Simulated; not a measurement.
**HgS: spin Hall conductivity from Wannier functions**

Aim: the intrinsic spin Hall conductivity of HgS and its change with filling.

Calculated with an electronic-structure code; PBE, plane waves, spinors with spin–orbit coupling; Wannier interpolation.

### 1. The structure

The structure is cubic, space group F-43m (No. 216). Conventional cell: a = 5.852 Å, b = 5.852 Å, c = 5.852 Å, α = 90.00°, β = 90.00°, γ = 90.00°. Hg has 4 S at 2.53 Å nearest. Nearest to S lie 4 Hg at 2.53 Å. Farther neighbours and most contacts between anions are not listed.

The cell is taken from the Crystallography Open Database. 

### 2. SCF on spinors

A spin Hall current needs spin–orbit coupling here, so the states are spinors from the start. The run fixes the density and the energy scale for the windows of the Wannier step. A path through the zone is solved too, as a test for the model.

input.yaml

```yaml
crystal:
  lattice:
    - [0.0, 2.92585, 2.92585]
    - [2.92585, 0.0, 2.92585]
    - [2.92585, 2.92585, 0.0]
  atoms:
    - { symbol: Hg, position: [0.0, 0.0, 0.0] }
    - { symbol: S, position: [0.25, 0.25, 0.25] }
kpoints:
  mp_grid: { grid: [6, 6, 6] }
  band_path:
    path:
      - [0.0, 0.0, 0.0]
      - [-0.5, -0.5, 0.0]
      - [-0.375, -0.375, 0.25]
      - [-0.375, 0.0, 0.375]
      - [0.0, 0.0, 0.0]
      - [0.0, 0.0, 0.5]
    npoints: 15
scf:
  occupations: { method: fermi_dirac, width: 0.05 }
  n_extra_bands: 4
  max_iter: 120
hamiltonian:
  xc: pbe
magnetization:
  noncollinear: true
  spin_orbit: true
output:
  write_bands: true
  eigenvalues: true
checkpoint:
  write: ck
```

Launch:

```
$ dft run input.yaml --threads 2 --pin off --max-ram 5120MiB --backend cpu --events-out ev --progress --plain --runs-dir out
```

Numbers of over 12 decimals in the logs are rounded to 6 here.

Output:

```text
scf.n_extra_bands = 4 over 26 filled bands (N_el = 26.0): the run solves 30 bands
Engine: dft, x86_64-unknown-linux-gnu
Pseudopotentials: kind: paw_fr
Pseudopotential: Hg, paw_fr, valence charge 20, recommended cutoff 420 eV (normal), Hg.paw#standard-fr
Pseudopotential: S, paw_fr, valence charge 6, recommended cutoff 420 eV (normal), S.paw#standard-fr
Functional definition: PBE
  parameter kappa = 0.804
  parameter beta = 0.066725
  exchange = pbe_x(kappa = kappa, mu = beta*pi^2/3)
  correlation = pbe_c(beta = beta)
non-collinear run that drives no moment, with spin-orbit: no starting moment large enough to seed its density (crystal.atoms[].spin), no starting occupations that ask for one, no magnetisation constraint and no magnetic field, so the semilocal B_xc is pinned to zero
Crystal: 2 atoms, lattice volume = 50.094 Å³
Basis set: ecut = 420 eV, 941 PW (Γ)
Bands: 30, of which v1, the nominal top of the filled ones, is band 26 counted from 1 (25 counted from 0)
Symmetry: 24 space group operations + 24 with time reversal
Magnetic group: BNS 216.75 (UNI 1577), of the structure as read, at distance tolerance 3.7e-5 Å
k-points: 16 of 216 (time reversal used)
Projection manifold: j_resolved (fully-relativistic pseudo-atomic orbitals)
Non-local potential: Hg, projectors of the file, l = 0: 3, l = 1: 4, l = 2: 4, l = 3: 2
Non-local potential: S, projectors of the file, l = 0: 2, l = 1: 4, l = 2: 4
PAW form: soft (Blöchl's): semilocal exchange-correlation on the pseudo side does not see the compensation charge
PAW one-centre angular grid: Hg, 590 points (default); XC on 64 Gauss nodes
PAW one-centre angular grid: S, 110 points (default); XC on 64 Gauss nodes
Initial density: superposition of atomic densities (chi_scale 0.1, normalization cell, long waves kept (reshape's long-wave potential 0.00 eV rms))
Initial wavefunctions: pseudopotential atomic-orbital guess
Functional: x = pbe(κ = 0.804, μ = 0.219515), c = pbe(β = 0.066725)
SCF iter   1: F=—  HF=-14756.464944 eV  |F-HF|=—  |Δ(HF+E_count)|=         —  Δρ=2.48e-2  dr2=2.63e-1  dr2_m=0.00e0 (ungated)  ethr=3.10e-3  |M|=0.00e0 ∫|m|=0.00e0 μB  |m|>n=0.0e0 m-floor=0.0e0 τ_xc=0.0e0  β_m=0.30  ⟨swp⟩=7.8  Hψ=2400  notcnv=0
preconditioner: auto → none  [insulator: Δε(μ)=0.147 eV  Ē_g=9.651 eV  σ=0.050 eV  W_gap=0.59  n_scr=14 (ndim 8)  ℏωp=22.3 eV  f_vac=0.095  D(μ)=0.09/eV (n_scr^D=0)  ε∞_Penn≈6.3]
SCF iter   2: F=—  HF=-14756.417131 eV  |F-HF|=—  |Δ(HF+E_count)|=   4.78e-2  Δρ=1.57e-2  dr2=5.53e-2  dr2_m=0.00e0 (ungated)  ethr=1.01e-3  |M|=0.00e0 ∫|m|=0.00e0 μB  |m|>n=0.0e0 m-floor=0.0e0 τ_xc=0.0e0  β_m=0.43  ⟨swp⟩=2.0  Hψ=727  notcnv=0
SCF iter   3: F=—  HF=-14756.414830 eV  |F-HF|=—  |Δ(HF+E_count)|=   2.30e-3  Δρ=6.31e-3  dr2=8.80e-3  dr2_m=0.00e0 (ungated)  ethr=2.13e-4  |M|=0.00e0 ∫|m|=0.00e0 μB  |m|>n=0.0e0 m-floor=0.0e0 τ_xc=0.0e0  β_m=0.52  ⟨swp⟩=2.1  Hψ=554  notcnv=0
SCF iter   4: F=—  HF=-14756.415425 eV  |F-HF|=—  |Δ(HF+E_count)|=   5.95e-4  Δρ=6.09e-4  dr2=1.41e-4  dr2_m=0.00e0 (ungated)  ethr=3.38e-5  |M|=0.00e0 ∫|m|=0.00e0 μB  |m|>n=0.0e0 m-floor=0.0e0 τ_xc=0.0e0  β_m=0.50  ⟨swp⟩=2.8  Hψ=756  notcnv=0
SCF iter   5: F=—  HF=-14756.415406 eV  |F-HF|=—  |Δ(HF+E_count)|=   1.95e-5  Δρ=2.58e-4  dr2=1.24e-5  dr2_m=0.00e0 (ungated)  ethr=5.42e-7  |M|=0.00e0 ∫|m|=0.00e0 μB  |m|>n=0.0e0 m-floor=0.0e0 τ_xc=0.0e0  β_m=0.68  ⟨swp⟩=2.0  Hψ=736  notcnv=0
SCF iter   6: F=—  HF=-14756.415416 eV  |F-HF|=—  |Δ(HF+E_count)|=   1.07e-5  Δρ=2.59e-5  dr2=3.61e-7  dr2_m=0.00e0 (ungated)  ethr=4.75e-8  |M|=0.00e0 ∫|m|=0.00e0 μB  |m|>n=0.0e0 m-floor=0.0e0 τ_xc=0.0e0  β_m=0.72  ⟨swp⟩=2.4  Hψ=854  notcnv=0
SCF iter   7: F=-14756.415416 eV  HF=-14756.415416 eV  |F-HF|=6.80e-9  |Δ(HF+E_count)|=   9.52e-9  Δρ=4.20e-6  dr2=6.02e-9  dr2_m=0.00e0 (ungated)  ethr=3.85e-10  |M|=0.00e0 ∫|m|=0.00e0 μB  |m|>n=0.0e0 m-floor=0.0e0 τ_xc=0.0e0  ⟨swp⟩=4.7  Hψ=1537  notcnv=0
SCF 1 converged in 7 iterations: F = -14756.415416 eV  dr2 = 6.02e-9
  greatest PAW one-centre occupation: 1.000 electrons in one spin orbital (limit 2), on the Hg atom at site 0 (counted from 0), in its partial waves of l = 0
NSCF: frozen V_eff on 76 k-points
SCF converged after 7 iterations
Magnetization: |M| = 0.0000 μB,  M = (+0.0000, +0.0000, +0.0000) μB
Absolute magnetization: 0.0000 μB (∫|m|)
  site 0: m = (+0.0000, +0.0000, +0.0000) μB, |m| = 0.0000 μB  (R = 1.05 Å)
  site 1: m = (+0.0000, +0.0000, +0.0000) μB, |m| = 0.0000 μB  (R = 1.05 Å)
Free energy (F): -14756.415416 eV
Harris-Foulkes:  -14756.415416 eV  (|F-HF|=6.80e-9)
Internal energy: -14756.414546 eV  (E = F + TS)
E sigma→0 (E₀):  -14756.414981 eV
Entropy (-TS):   -0.000871 eV (-0.435 meV/atom)
Fermi energy:    8.392332 eV
--- Per-component energies (eV) ---
  E_band       = -500.132783
  E_kinetic    = 710.270023
  E_local      = -3420.530641  (includes V_loc(G=0)·N_el)
  E_nonlocal   = 86.065995
  E_hartree    = 1455.663513
  E_xc         = -317.525649
  E_vxc        = -349.782913  (∫ρ·V_xc dr)
  E_paw        = -10574.021573  (= ΣΔE_a)
  E_vpaw       = -437.479979  (= ΣTr[D̂ρ^β])
  E_aug_tail   = 0.000905  (compensation charges beyond the density's cutoff)
  E_ewald      = -2696.337119
  E_smearing   = -0.000871  (= −TS)
  E_closure    = -0.000000  (closes the sum)
  Σ components = -14756.415416   (vs F -14756.415416, Δ=0.00e0)
--- Band table (eV; the first three rows and the last of 16) ---
  k-point 0: bands = [... 22 lower, 8.3084, 8.3084, 8.3084, 8.3084, 8.4194, 8.4194, 13.2799, 13.2799]
  k-point 1: bands = [... 22 lower, 7.9855, 8.1136, 8.1136, 8.1263, 9.3797, 9.3797, 13.4203, 13.4203]
  k-point 2: bands = [... 22 lower, 7.4993, 7.6096, 7.6096, 7.6439, 9.8875, 9.8875, 14.1477, 14.1477]
  k-point 15: bands = [... 22 lower, 5.4571, 5.7316, 5.8711, 6.1919, 11.9911, 12.0160, 12.8154, 12.9044]
```

It took 16 s on 2 threads of Intel Xeon Platinum 8175M at 2.50GHz (Skylake/Cascade Lake), shared host; peak memory 0.45 GiB.

This step gave:

```
Fermi energy                      : 8.392 eV
gap, the smaller of mesh and path : 0.042 eV
```

Electronic bands along the path, in eV, zero at the Fermi level; v1 is the highest filled band, c1 the lowest empty one:

```
          point     v4     v3     v2     v1    c1    c2    c3    c4
              Γ  -0.08  -0.08  -0.08  -0.08  0.03  0.03  4.89  4.89
0.47 of the way  -1.28  -1.28  -1.07  -1.07  2.24  2.24  4.04  4.04
              X  -2.48  -2.48  -2.34  -2.34  3.19  3.19  3.34  3.34
0.47 of the way  -2.75  -2.51  -2.30  -2.27  3.23  3.25  3.65  3.75
              U  -3.10  -2.78  -2.00  -1.90  3.26  3.29  4.61  4.62
0.53 of the way  -3.01  -2.71  -2.21  -1.88  3.54  3.56  5.19  5.36
              K  -3.10  -2.78  -2.00  -1.90  3.26  3.29  4.61  4.62
0.47 of the way  -1.94  -1.77  -0.72  -0.59  2.25  2.30  5.24  5.56
              Γ  -0.08  -0.08  -0.08  -0.08  0.03  0.03  4.89  4.89
0.47 of the way  -0.61  -0.48  -0.48  -0.45  1.29  1.29  5.21  5.21
              L  -1.06  -1.06  -1.03  -1.03  1.54  1.54  6.21  6.21
```

The run, held to time reversal, converged; its Fermi energy lies at 8.39 eV on this program's zero.

### 3. Wannier functions

Hall sums need up to millions of k-points, far too many to solve directly. Wannier functions carry the Hamiltonian from a coarse mesh to any point. States in the frozen window are kept exactly on the mesh, and the wide outer window gives the s and p orbitals states to project on.

Trial orbitals: Hg 6s, Hg 5d, S 3s and S 3p (20 spinor functions). The windows are counted from the Fermi energy of the run before: outer to 10.0 eV above it, frozen to -0.3 eV.

input.yaml, the sections that differ from step 2:

```yaml
kpoints:
  mp_grid: { grid: [6, 6, 6] }
checkpoint:
  read: ck
output:
  wannier:
    kmesh: [4, 4, 4]
    projections:
      - { species: Hg, l: s, shell: 6 }
      - { species: Hg, l: d, shell: 5 }
      - { species: S, l: s, shell: 3 }
      - { species: S, l: p, shell: 3 }
    seedname: w
    disentanglement: { window: [-5.11, 18.4], frozen_window: [-5.11, 8.07] }
# crystal, scf, hamiltonian, magnetization: as in step 2
```

Output:

```text
[...]
Crystal: 2 atoms, lattice volume = 50.094 Å³
Basis set: ecut = 420 eV, 941 PW (Γ)
Bands: 30, of which v1, the nominal top of the filled ones, is band 26 counted from 1 (25 counted from 0)
Symmetry: 24 space group operations + 24 with time reversal
[...]
k-points: 16 of 216 (time reversal used)
Projection manifold: j_resolved (fully-relativistic pseudo-atomic orbitals)
[...]
Stability of the state it starts from, as read at its close in the noncollinear treatment: not read negative (Ritz values of 1 − χ₀K, real part plus size of imaginary part, from 0.98 to 1.0, by its mixing steps under the symmetry group of the SCF that read it)
[...]
iter 1 solved again at ethr=5.59e-7 eV; its pass at ethr=3.10e-3 eV (dr2=1.45e-4 eV) is discarded
SCF iter   1: F=—  HF=-14756.415414 eV  |F-HF|=—  |Δ(HF+E_count)|=         —  Δρ=4.66e-6  dr2=7.30e-9  dr2_m=0.00e0 (ungated)  ethr=5.59e-7  |M|=0.00e0 ∫|m|=0.00e0 μB  |m|>n=0.0e0 m-floor=0.0e0 τ_xc=0.0e0  β_m=0.30  ⟨swp⟩=3.0  Hψ=3619  notcnv=0
eigensolver tolerance schedule: the retry pair's looser diagonalisation over-reported the residual by 19894.81 of it (diagonalisation noise at an unbounded share of the residual, at the tolerance the schedule requests for it); recorded, not acted on — ethr = c·dr2/N_el stays at c = 1.0e-1
[...]
spin=Noncollinear: Kerker preconditioning applied to the charge; magnetization (m_x, m_y, m_z) channels mix plain (no charge-response kernel on spin).
SCF iter   2: F=—  HF=-14756.415416 eV  |F-HF|=—  |Δ(HF+E_count)|=   2.23e-6  Δρ=3.04e-6  dr2=3.33e-9  dr2_m=0.00e0 (ungated)  ethr=2.81e-11  |M|=0.00e0 ∫|m|=0.00e0 μB  |m|>n=0.0e0 m-floor=0.0e0 τ_xc=0.0e0  β_m=0.53  ⟨swp⟩=5.9  Hψ=1628  notcnv=0
SCF iter   3: F=-14756.415416 eV  HF=-14756.415416 eV  |F-HF|=1.89e-9  |Δ(HF+E_count)|=   4.62e-9  Δρ=1.30e-6  dr2=9.68e-10  dr2_m=0.00e0 (ungated)  ethr=1.28e-11  |M|=0.00e0 ∫|m|=0.00e0 μB  |m|>n=0.0e0 m-floor=0.0e0 τ_xc=0.0e0  ⟨swp⟩=1.0  Hψ=1244  notcnv=0
SCF 1 converged in 3 iterations: F = -14756.415416 eV  dr2 = 9.68e-10
[...]
NSCF: frozen V_eff on 10 k-points
the Wannier pass solved 10 of the 64 points of its mesh, and has the states at the others by symmetry: states obtained by the crystal's operations at points that were solved too leave a residual of 4.16e-13 eV (read by the count's bands and the next), within 5.56e-6 eV
[...]
SCF converged after 3 iterations
Magnetization: |M| = 0.0000 μB,  M = (+0.0000, +0.0000, +0.0000) μB
Absolute magnetization: 0.0000 μB (∫|m|)
  site 0: m = (+0.0000, +0.0000, +0.0000) μB, |m| = 0.0000 μB  (R = 1.05 Å)
  site 1: m = (+0.0000, +0.0000, +0.0000) μB, |m| = 0.0000 μB  (R = 1.05 Å)
Free energy (F): -14756.415416 eV
[...]
Internal energy: -14756.414546 eV  (E = F + TS)
E sigma→0 (E₀):  -14756.414981 eV
Entropy (-TS):   -0.000871 eV (-0.435 meV/atom)
Fermi energy:    8.392363 eV
[...]
--- Band table (eV; the first three rows and the last of 16) ---
  k-point 0: bands = [... 22 lower, 8.3085, 8.3085, 8.3085, 8.3085, 8.4195, 8.4195, 13.2799, 13.2799]
  k-point 1: bands = [... 22 lower, 7.9855, 8.1136, 8.1136, 8.1264, 9.3798, 9.3798, 13.4203, 13.4203]
  k-point 2: bands = [... 22 lower, 7.4994, 7.6097, 7.6097, 7.6439, 9.8875, 9.8875, 14.1477, 14.1477]
  k-point 15: bands = [... 22 lower, 5.4571, 5.7316, 5.8711, 6.1919, 11.9911, 12.0160, 12.8154, 12.9044]
```

It took 8.7 s on 2 threads; peak memory 0.47 GiB; 15 s of CPU time.

The run wrote the overlaps, projections and energies for the next step.

### 4. What came out

| Property | Result |
| --- | --- |
| Hall conductivities | none obtained |

**Reading.** No Hall value is taken from this chain: it ended before the sums over the zone.

[Logs and program files are shortened in this print: banners, set-up blocks, solver, clock and traceback lines can be left out without a mark of their own.]

[Logs are printed without paths, hosts, clocks, repeated set-up lines and the standing remarks that a program may print on its own settings, such as how far it seeks lower states.]

[Hosts, paths, dates, database ids (printed as entryN), source tags and the programs' standing remarks are cut or masked in the printed files.]

[Where a cell is said to come from a database of computed structures, the database is the Materials Project.]

[Lattice constants of own cells that a recipe calls measured were typed without a cited source.]
